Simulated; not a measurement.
# The interstitial O_i (void) in AlN (P6_3mc) at charge 0, part 2 of 2

One charge state (0) of a interstitial in AlN (P6_3mc), run in a cell of 72 host atoms with 1 O put in.

Plane-wave PAW DFT, r2SCAN; relaxation and single points of a defect supercell.

So far: Starting point; Relaxation, r2SCAN.

### 2. Relaxation, r2SCAN (continued)

Level of this step: plane-wave PAW DFT, r2SCAN; relaxation of all atoms of a defect supercell; PAW set soft_1.

The steps of the relaxation:

```tsv
step	energy less that of the first step (eV)	largest force component (eV/Å)
1	0.0000	3.1114
2	-2.5395	1.3427
3	-3.5613	1.8412
4	-3.9733	2.0668
5	-4.6104	0.9889
6	-4.9313	2.2249
7	-5.5512	2.3044
8	-6.0555	1.4698
9	-6.4782	1.0766
10	-6.7858	0.3616
11	-6.8731	0.4335
12	-7.0026	0.4857
13	-7.0131	0.3911
14	-7.0333	0.1645
15	-7.0352	0.0545
16	-7.0351	0.0842
17	-7.0352	0.0547
18	-7.0351	0.0847
19	-7.0355	0.0126
```

Relaxation steps 16, 18 were tried and not accepted.

The atoms that moved most (Å, from the sites as typed, ahead of the random displacement, the mean shift of all atoms taken out):

```tsv
atom	dx	dy	dz	length
O73	-1.013	1.165	0.226	1.560
N43	-0.122	-0.089	0.534	0.555
Al41	0.068	0.012	-0.475	0.480
N68	0.123	0.045	-0.192	0.232
Al34	-0.013	-0.130	0.111	0.171
Al70	0.077	0.020	-0.134	0.157
Al42	-0.100	0.022	0.109	0.150
N40	0.009	-0.062	0.092	0.112
```

The largest force component ends at 0.0126 eV/Å, within the tolerance of 0.02 eV/Å. The energy fell by 7.04 eV, counted from the randomly displaced start.

Neighbours of O73 at the end:

```tsv
atom	distance (Å)
N43	1.466
Al41	1.735
Al66	1.827
N68	2.361
Al34	2.671
Al42	2.695
N67	2.705
N51	2.726
```

Among the atoms that came to bonding distance: N43–O73 1.47 Å (from 2.03).

### 3. Single point on the relaxed structure

The relaxed structure is kept and the sampling changed to a 2×2×2 shifted mesh. This run also reports how far each state near the gap is spread.

The sampling is now a 2×2×2 shifted mesh.

q0.point/input.yaml

```yaml
crystal:
  checkpoint: "../q0.relax.run"
  host: checkpoint
basis:
  ecutwfc: 500
  xc_grid: 2
hamiltonian:
  xc: r2scan
  pseudopotentials: { kind: paw, paw: { folder: soft_1 } }
kpoints:
  mp_grid: { grid: [2, 2, 2], shift: [0.5, 0.5, 0.5] }
scf:
  occupations: { method: fermi_dirac, width: 0.01 }
  max_iter: 60
output:
  forces: true
  eigenvalues: true
  charged_corrections:
    epsilon: [4.49, 4.49, 4.72]
    static_epsilon: [8.15, 8.15, 9.65]
    defect_position: [0.666667, 0.666667, 0.345]
  eigenstates: { localisation: true }
  populations: true
  band_densities: [{ bands: [v1, v1] }, { bands: [c1, c1] }]
  write_density: true
  write_potential: true
  volumetric_format: npy
checkpoint:
  read: "../q0.relax.run"
  write: "../q0.point.run"
  compress: false
  write_wavefunctions: false
  write_every: 100000
```

On the command line:

```sh
> dft run input.yaml --threads 4 --pin off --max-ram 7536MiB --backend cpu --events-out ev --progress --plain --runs-dir out
```

Numbers of over 12 decimals in the logs are rounded to 6 here.

The program printed:

```text
[...]
crystal.checkpoint: the structure is that of <dir>, a `relax` run, at its step 19: its result, under r2scan at a charge of 0 e; 73 atoms read, 0 with a starting moment; crystal.structure_sha256 for this input is
[...]
Crystal: 73 atoms, lattice volume = 748.907 Å³
Basis set: ecut = 500 eV, 18913 PW (Γ), exchange–correlation on 144×144×150 points (8 copies of the dense FFT grid, shifted against one another)
Bands: 220, of which v1, the nominal top of the filled ones, is band 147 counted from 1 (146 counted from 0)
Symmetry: 1 space group operations
[...]
k-points: 4 of 8 (time reversal used)
[...]
SCF iter   6: F=-33990.066532 eV  HF=-33990.066532 eV  |F-HF|=1.61e-8  |Δ(HF+E_count)|=   4.91e-7  Δρ=3.03e-6  dr2=4.97e-8  dr2_τ=7.18e-9  ethr=3.40e-11  ⟨swp⟩=13.0  Hψ=6534  notcnv=0
SCF 1 converged in 6 iterations: F = -33990.066532 eV  dr2 = 4.97e-8
[...]
SCF converged after 6 iterations
Free energy (F): -33990.066532 eV
[...]
Internal energy: -33990.066532 eV  (E = F + TS)
E sigma→0 (E₀):  -33990.066532 eV
Fermi energy:    9.843156 eV
[...]
--- Forces (eV/Å), atoms counted from 1 ---
  atom   1  Al     0.02188017    -0.01533374    -0.01899946
  atom   2  Al    -0.01786245     0.01589394    -0.01263934
  [... 30 atoms left out ...]
  atom  33  Al     0.03222969    -0.01880040    -0.01739764
  [... 1 atom left out ...]
  atom  35  N      0.03426710    -0.01876205     0.01660344
  [... 5 atoms left out ...]
  atom  41  Al     0.02967696    -0.00646171    -0.02042597
  [... 1 atom left out ...]
  atom  43  N      0.01133807    -0.06297478    -0.04290014
  [... 14 atoms left out ...]
  atom  58  Al    -0.02469073     0.01964818    -0.02246361
  [... 1 atom left out ...]
  atom  60  N     -0.04642328     0.02671471     0.01983349
  [... 4 atoms left out ...]
  atom  65  Al     0.02553973    -0.01189712    -0.01923992
  atom  66  Al     0.00267487     0.01480593    -0.01148817
  atom  67  N      0.04752678    -0.03237325     0.02762116
  [... 5 atoms left out ...]
  atom  73  O      0.01503925     0.04824844     0.05309248
  max |Σ_I F_I| component: 1.81e-2 eV/Å
--- Band table (eV) ---
[...]
[... further k-points left out ...]
--- Löwdin populations: 73 sites ---
  site symbol       q [e]
     0     Al      1.8657
     1     Al      1.8659
  [... 30 atoms left out ...]
    32     Al      1.8573
  [... 1 atom left out ...]
    34      N      6.0623
  [... 5 atoms left out ...]
    40     Al      1.8109
  [... 1 atom left out ...]
    42      N      5.6741
  [... 14 atoms left out ...]
    57     Al      1.8624
  [... 1 atom left out ...]
    59      N      6.0658
  [... 4 atoms left out ...]
    64     Al      1.8524
    65     Al      1.8008
    66      N      6.0658
  [... 5 atoms left out ...]
    72      O      6.5442
  spilling = 0.008467 (of n_electrons = 294.000000)
--- Band densities, each state counted as filled ---
  window                                       electrons  max residual (eV)  cut levels
  bands: [v1, v1]                               2.000000             1.0e-9           0
  bands: [c1, c1]                               2.000000             1.7e-4           0
```

Wall time 97 s (4 threads of Arm Neoverse V1, shared host); peak memory 4 GiB.

Under r2SCAN at a 2×2×2 shifted mesh the largest force component on this structure is 0.06 eV/Å.

From eigenstates.tsv, first k-point; energies on the run's zero. The participation number counts the atoms that a state is spread over, of 73; bands count from 0.

```tsv
spin	band	energy (eV)	occupation	participation	largest share on	share
both	141	6.592	2.00	41.4	N68	0.05
both	142	6.630	2.00	40.6	N23	0.05
both	143	6.672	2.00	33.8	N68	0.09
both	144	6.770	2.00	38.6	N68	0.06
both	145	7.127	2.00	7.1	N43	0.28
both	146	7.171	2.00	6.8	N43	0.30
both	147	12.830	0.00	16.7	N43	0.17
both	148	12.957	0.00	62.0	Al42	0.03
both	149	13.058	0.00	66.1	Al29	0.03
both	150	13.161	0.00	67.6	N43	0.03
both	151	13.278	0.00	62.6	Al61	0.04
```

Under r2SCAN at the first k-point of a 2×2×2 shifted mesh, the highest filled state is spread over 7 of 73 atoms, and the lowest empty one, 5.66 eV above it, is spread over 17 of 73 atoms.

Löwdin populations of the atoms near the centre, and their excess over far atoms of the same element, which can also hold differences between inequivalent host sites (the log counts sites from 0):

```tsv
atom	distance from the centre (Å)	electrons	excess
O73	1.56	6.544	-
Al33	2.03	1.857	-0.003
N35	2.03	6.062	-0.009
Al65	2.04	1.852	-0.008
N67	2.05	6.066	-0.005
Al41	2.25	1.811	-0.050
Al58	2.37	1.862	0.002
N60	2.38	6.066	-0.005
```

Smooth density of the highest filled band in the bc plane at fractional x = 0.667, through the centre, with atoms of O within 0.45 Å of it.

Ten steps, logarithmic in the rise over the least value, from '_' (0.00 Å⁻³) to '@' (0.42 Å⁻³), each cell a mean:
```
____________________________________________________
____________________________________________________
____________________________________________________
____________________________________________________
____________________________________________________
____________________________________________________
________________________________________..::::..____
______________________________________..::----::____
________________________________________..::....____
______________________________________....::....____
____________________________________..--==++++==::..
____________________________________::--++**++==--..
______________________________________..::----::..__
______________________________________::++****==..__
____________________________________::++%%@@@@##==..
____________________________________::++######**==..
____________________________________..--==::--==::..
______________________________________............__
____________________________________________________
____________________________________________________
____________________________________________________
____________________________________________________
____________________________________________________
____________________________________________________
```
Columns run along b (9.3 Å), rows up along c (10.0 Å). Atoms in or near the plane, at fractional coordinates: O at (0.81, 0.37).

Smooth density of the lowest empty band in the bc plane at fractional x = 0.667, through the centre, with atoms of O within 0.45 Å of it.

Values in units of 1e-2 Å⁻³, 13 rows by 16 columns, each cell a mean:
```
0.1 0.1 0.1 0.0 0.1 0.1 0.1 0.1 0.0 0.1 0.1 0.1 0.0 0.1 0.0 0.1
0.2 0.1 0.1 0.1 0.2 0.3 0.2 0.1 0.1 0.1 0.2 0.2 0.1 0.1 0.1 0.2
0.3 0.2 0.1 0.2 0.4 0.5 0.4 0.2 0.2 0.2 0.3 0.3 0.2 0.2 0.2 0.3
0.2 0.1 0.1 0.1 0.2 0.3 0.2 0.1 0.1 0.1 0.2 0.2 0.1 0.1 0.1 0.2
0.3 0.2 0.1 0.1 0.1 0.2 0.1 0.0 0.1 0.2 0.3 0.2 0.1 0.1 0.1 0.2
0.8 0.5 0.2 0.2 0.3 0.4 0.3 0.1 0.2 0.5 0.8 0.7 0.5 0.3 0.5 0.7
0.8 0.2 0.1 0.1 0.3 0.4 0.3 0.1 0.1 0.3 0.8 1.1 0.9 0.7 0.9 1.1
0.4 0.1 0.1 0.1 0.3 0.4 0.2 0.1 0.1 0.1 0.4 0.3 0.8 3.5 0.4 0.4
0.4 0.2 0.1 0.2 0.3 0.4 0.3 0.2 0.2 0.3 0.4 0.5 1.5 6.3 0.9 0.5
0.4 0.2 0.1 0.1 0.2 0.3 0.3 0.1 0.1 0.2 0.4 0.6 0.9 1.4 0.8 0.5
0.2 0.1 0.0 0.0 0.1 0.1 0.1 0.0 0.0 0.1 0.2 0.2 0.1 0.1 0.1 0.2
0.2 0.2 0.1 0.1 0.2 0.2 0.2 0.1 0.1 0.1 0.2 0.2 0.2 0.1 0.2 0.2
0.3 0.2 0.1 0.2 0.2 0.3 0.2 0.2 0.1 0.2 0.3 0.2 0.1 0.1 0.2 0.3
```
Columns run along b (9.3 Å), rows up along c (10.0 Å). Atoms in or near the plane, at fractional coordinates: O at (0.81, 0.37).

Electrostatic potential energy in the bc plane at fractional x = 0.667, through the centre, with atoms of O within 0.45 Å of it. With pseudopotentials it is smooth inside the atoms' cores, unlike the true potential.

Ten even steps from '0' (-2 eV) to '9' (12 eV), each cell a mean:
```
98631368998521478987522589
99865689999755689998755789
99988899999988899999877899
99877789998877889998877889
88643468887533578887534678
87510157887300368886300478
98630268987511478987301578
99864689999755689998655789
99988899999988899999888899
99887789999877889999877899
88753468888644578887644688
88520257887510368886301478
98631268998521378987411478
99865689999755689998301589
99987899999988899998000299
99877789999877889998000399
98643468887643578999513799
87510257887410268887533688
98620368998521378986200378
99864689999755689986200479
99988899999988899997544689
99887789999877889998767789
88754468888644578888766788
88620257887510368887533578
```
Columns run along b (9.3 Å; values clipped at the 3rd and 97th percentile), rows up along c (10.0 Å). Atoms in or near the plane, at fractional coordinates: O at (0.81, 0.37).

From the caveats of place-levels on the r2SCAN run of this state at a 2×2×2 shifted mesh, each cut to its opening words:

- charge 0: its displacements don't fall off away from the defect: farther atoms stand 0.02 Å off the host's places

### 4. Results

```
charge                                                                 : 0
total moment                                                           : none, the run has no spin polarisation
energy gained in the first finished relaxation of this state as set up : 7.04 eV, from the start as set up
largest displacement from the places given at the start                : 1.56 Å
neighbours of O73                                                      : N 1.47, Al 1.74, Al 1.83, N 2.36, Al 2.67, Al 2.69, N 2.71, N 2.73 Å
highest filled state at the first k-point                              : spread over 7 of 73 atoms
lowest empty state at the first k-point                                : 5.66 eV above it, spread over 17 of 73 atoms
```

In words: At charge 0 the cell relaxes by 7.04 eV from its start (a figure that depends in part on that start) in its first finished relaxation; after the last one (r2SCAN) atoms stand up to 1.56 Å from the places given at the start; at the first k-point the highest filled state is spread over 7 of 73 atoms and the lowest empty one lies 5.66 eV above it. place-levels (r2SCAN) holds charge 0 at 0 μB, and puts (0/−1) at 3.56 eV (no change of the lowest state) above the valence top, with a gap of 4.88 eV. The energy fell by 7.036 eV from the randomly displaced start; against the sites as typed, O73 ends farthest off, by 1.56 Å, once the mean shift is taken out. O73 ends 1.56 Å from where it was put, so the defect's name tells the start alone. What this leaves open: r2SCAN makes the gap too small and tends to spread out bound carriers.

[Logs are printed without paths, hosts, clocks, repeated set-up lines and the standing remarks that a program may print on its own settings, such as how far it seeks lower states.]

[Hosts, paths, dates, database ids (printed as entryN), source tags and the programs' standing remarks are cut or masked in the printed files.]

[A defect's name tells the site on which it was built; relaxed atoms can leave that site.]

[For some hosts the program warned that the k-mesh of the response run may be too coarse for force constants and the static dielectric constant; such warnings are not shown here.]
